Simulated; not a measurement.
**Sensitivity of the G0W0 gap of LaZn3P3 (P6_3/mmc)**

Aim: change settings of a G0W0 run on LaZn3P3 (P6_3/mmc) and see what moves.

Program: an electronic-structure code. Level of theory: G0W0 on r2SCAN, plane waves, PAW; PAW set soft_1. Results are calculated unless marked as measured.

This is a report of a sequence of runs, with most program output left out.

## 1. The starting structure

The structure is hexagonal, space group P6_3/mmc (No. 194). The conventional cell has a = 4.049 Å, b = 4.049 Å, c = 20.184 Å, α = 90.00°, β = 90.00°, γ = 120.00°. Nearest to La lie 6 P at 2.96 Å. Nearest to Zn lie 3 P at 2.34 Å. Zn has 4 P at 2.40 to 2.48 Å nearest. P has 3 Zn at 2.48 Å and 3 La at 2.96 Å nearest. P has 5 Zn at 2.34 to 2.40 Å nearest. Farther neighbours are not listed.

The cell and positions are those that the Materials Project relaxed with its own functionals (PBE, PBE+U or r2SCAN), kept fixed. Spin-orbit coupling is left out unless a step names it.

## 2. The base run: 6×6×1 mesh, 500 empty bands, screening to 84 eV, PAW set soft_1 files

G0W0 replaces the xc potential by the self-energy, built once from these orbitals. Only a window of levels is corrected, while the sums run over the empty bands that the input names. This step takes PAW set soft_1 files.

Input file input.yaml:

```yaml
crystal:
  lattice:
    - [4.049012186, 0.0, 0.0]
    - [-2.024506093, 3.5065474133, 0.0]
    - [0.0, 0.0, 20.18381147]
  atoms:
    - { symbol: La, position: [0.0, 0.0, 0.5] }
    - { symbol: La, position: [0.0, 0.0, 0.0] }
    - { symbol: Zn, position: [0.66666667, 0.33333333, 0.25] }
    - { symbol: Zn, position: [0.33333333, 0.66666667, 0.75] }
    - { symbol: Zn, position: [0.66666667, 0.33333333, 0.63115875] }
    - { symbol: Zn, position: [0.33333333, 0.66666667, 0.36884125] }
    - { symbol: Zn, position: [0.33333333, 0.66666667, 0.13115875] }
    - { symbol: Zn, position: [0.66666667, 0.33333333, 0.86884125] }
    - { symbol: P, position: [0.66666667, 0.33333333, 0.08963959] }
    - { symbol: P, position: [0.33333333, 0.66666667, 0.91036041] }
    - { symbol: P, position: [0.33333333, 0.66666667, 0.58963959] }
    - { symbol: P, position: [0.66666667, 0.33333333, 0.41036041] }
    - { symbol: P, position: [0.66666667, 0.33333333, 0.75] }
    - { symbol: P, position: [0.33333333, 0.66666667, 0.25] }
kpoints:
  mp_grid: { grid: [6, 6, 1] }
hamiltonian:
  xc: r2scan
  pseudopotentials: { kind: paw, paw: { folder: soft_1 } }
scf:
  occupations: { method: fixed }
gw:
  n_empty_bands: 500
  ecut_chi: 84
  qp_bands: [v4, c4]
  qp_kpoints: band_edges
  screening: { model: contour_deformation }
```

Run with:

```sh
$ dft run input.yaml --threads 3 --pin off --max-ram 92160MiB --backend cuda --events-out ev --progress --plain --runs-dir out --devices 1 --max-vram 13GiB
```

Elapsed: 46 s, on 1 × NVIDIA H100 80GB HBM3 (shared by 6 runs) with 3 threads of AMD EPYC 7R13 (Zen 3), shared host; peak memory 2.5 GiB; 62 s of CPU time.

This step gave:

- bands summed: 562
- RPA ε∞ on this mesh (eigenvalues): 11.53, 12.71, 12.71
- plane waves in the screening matrix: 445
- q-points in the mesh: 36
- G0W0 gap on the mesh: 0.6031 eV
- k of the valence top: 0, 0, 0
- k of the conduction bottom: 0, -0.5, 0
- starting gap on the mesh: 0.3771 eV
- Z at the valence top: 0.7644
- Z at the conduction bottom: 0.7764
- least direct G0W0 gap on the computed points: 1.709 eV

The gap on the mesh goes from 0.38 eV to 0.60 eV, a correction of +0.23 eV. Between the two edge states, bare exchange in place of the xc potential would open the gap by 5.32 eV, and correlation takes back 5.10 eV.

## 3. Variant: accuracy level

input.yaml: that of step 2 with these lines changed.

```diff
@@ -28,4 +28,4 @@
 gw:
-  n_empty_bands: 500
-  ecut_chi: 84
+  n_empty_bands: 650
+  ecut_chi: 100
   qp_bands: [v4, c4]
@@ -33 +33,2 @@
   screening: { model: contour_deformation }
+accuracy: low
```

It took 95 s on 1 × NVIDIA H100 80GB HBM3 (shared by 6 runs) with 3 threads; peak memory 2.7 GiB.

The G0W0 gap on the mesh is 0.615 eV.

Against the base:

| setting | base | variant |
| --- | --- | --- |
| empty bands | 500 | 650 |
| screening cutoff (eV) | 84 | 100 |
| accuracy | - | low |

| quantity | variant | base |
| --- | --- | --- |
| starting gap on the mesh | 0.377 | 0.377 |
| G0W0 gap on the mesh | 0.615 | 0.603 |
| least direct G0W0 gap on the computed points | 1.729 | 1.709 |
| Z at the valence top | 0.763 | 0.764 |
| Z at the conduction bottom | 0.776 | 0.776 |

## 4. Variant: larger pair-density box

input.yaml: that of step 3 with these lines changed.

```diff
@@ -33,2 +33,2 @@
   screening: { model: contour_deformation }
-accuracy: low
+  ecutfock_ratio: 2
```

Run time: 80 s. Hardware: 1 × NVIDIA H100 80GB HBM3 (shared by 6 runs) with 3 threads; peak memory 2.9 GiB.

The G0W0 gap on the mesh is 0.615 eV.

Against the base:

| setting | base | variant |
| --- | --- | --- |
| empty bands | 500 | 650 |
| screening cutoff (eV) | 84 | 100 |
| ecutfock ratio | - | 2 |

| quantity | variant | base |
| --- | --- | --- |
| starting gap on the mesh | 0.377 | 0.377 |
| G0W0 gap on the mesh | 0.615 | 0.603 |
| least direct G0W0 gap on the computed points | 1.729 | 1.709 |
| Z at the valence top | 0.763 | 0.764 |
| Z at the conduction bottom | 0.776 | 0.776 |

## 5. What came out

| Quantity | Value |
| --- | --- |
| base | 0.60 eV, 46 s |
| accuracy level | 0.62 eV, 95 s |
| larger pair-density box | 0.62 eV, 80 s |

Accuracy level: the gap moves by +0.01 eV and the time by a factor of 2.1. The variant differs from the base in empty bands, screening cutoff and accuracy together, so the change can't be laid to one of them. Larger pair-density box: the gap moves by +0.01 eV. The variant differs from the base in empty bands, screening cutoff and ecutfock ratio together, so the change can't be laid to one of them. All runs here use a coarse mesh and modest cutoffs; they test settings and are not final values. The 6×6×1 mesh is coarse for this cell (its supercell is 20 Å along the shortest edge). The RPA ε∞ on it, from the r2SCAN start, is 11.53 and 12.71; such meshes misread the long-range screening, most where the gap is narrow. Empty 4f levels lie among the conduction bands. Their place in the start is unsure; it enters the screening, and the edge itself where they lie low. The many-body steps are scalar-relativistic: spin-orbit coupling is not in them.

[Paths, hosts, dates, memory and timing lines, banners, echoed tables and standing remarks are left out of the program output.]

[Logs are printed without paths, hosts, clocks, repeated set-up lines and the standing remarks that a program may print on its own settings, such as how far it seeks lower states.]

[Runs of the session that timed out or met a known fault of the program may be left out.]

[Cells called generated may have been cut or substituted from an entry of the Crystallography Open Database or the Materials Project.]

[Hosts, paths, dates, database ids (printed as entryN), source tags and the programs' standing remarks are cut or masked in the printed files.]
